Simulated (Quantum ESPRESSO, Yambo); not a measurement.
Related calculations, starting from GaP (F-43m).

```
Ga P
1.0
     0.00000    2.72525    2.72525
     2.72525    0.00000    2.72525
     2.72525    2.72525    0.00000
Ga P
1 1
Cartesian
  0.0000 0.0000 0.0000
  1.3626 1.3626 1.3626
```

The cell and positions come from the Crystallography Open Database and are kept as given unless a step says otherwise.

G0W0 on PBE (4×4×4 mesh, Godby-Needs plasmon pole) with the screening cutoff raised and the other setting held. Program: Yambo 5.3.0.

```
                             run  1000 × cutoff^(−3/2) (eV^(−3/2))  G0W0 gap (eV)
133 bands, screening to 442.2 eV                            0.1075          2.286
133 bands, screening to 353.7 eV                            0.1503          2.285
133 bands, screening to 285.7 eV                            0.2071          2.284
 133 bands, screening to 88.4 eV                             1.203          2.182
```

Fit the values against 1000 × cutoff^(−3/2) by a straight line and predict the withheld run, 133 bands, screening to 142.9 eV (1000 × cutoff^(−3/2) = 0.5854). How good is the prediction?

Least squares: the means are x = 0.417 and y = 2.259 eV; Σ(x − x̄)(y − ȳ) = -0.08052 and Σ(x − x̄)² = 0.829, so the slope is -0.09714.

G0W0: 2.300 −0.0971 x eV, with an r.m.s. residual of 0.003 eV. It predicts 2.243 eV; the run gave 2.266 eV, a miss of +0.023 eV, 22 % of the range of the series. The form is too simple for this series: the cheapest rung is not yet where the law holds.

With all rows in place the slope between neighbours lies between -0.1355 and -0.01457, so the series is no line and its intercept is not to be trusted; the two rows nearest to it give 2.289 eV.

Bands and cutoff are coupled, so one setting never gives the basis limit.

Limits: not at the basis limit; no spin-orbit coupling; coarse k mesh.

Wall times in the study that this comes from, which may hold more runs than are used here (PBE, GaP, 2 atoms, cutoff 104 Ry), all on 4 MPI ranks of Arm Neoverse V1, shared host:

| program | run | k-mesh | bands | wall time |
| --- | --- | --- | --- | --- |
| Quantum ESPRESSO's pw.x | SCF | 6×6×6 | – | 7.3 s |
| Quantum ESPRESSO's pw.x | states at fixed density | 4×4×4 | 490 | 83 s |

Each time is that of one step. Some steps read the files of earlier runs, which need not all be listed here.

[Paths, hosts, dates, memory and timing lines, banners, echoed tables and standing remarks are left out of the program output.]

[Logs are printed without paths, hosts, clocks, repeated set-up lines and the standing remarks that a program may print on its own settings, such as how far it seeks lower states.]

[Runs of the session that timed out or met a known fault of the program may be left out.]

[Hosts, paths, dates, database ids (printed as entryN), source tags and the programs' standing remarks are cut or masked in the printed files.]

[This study's Quantum ESPRESSO runs used version 7.5.]
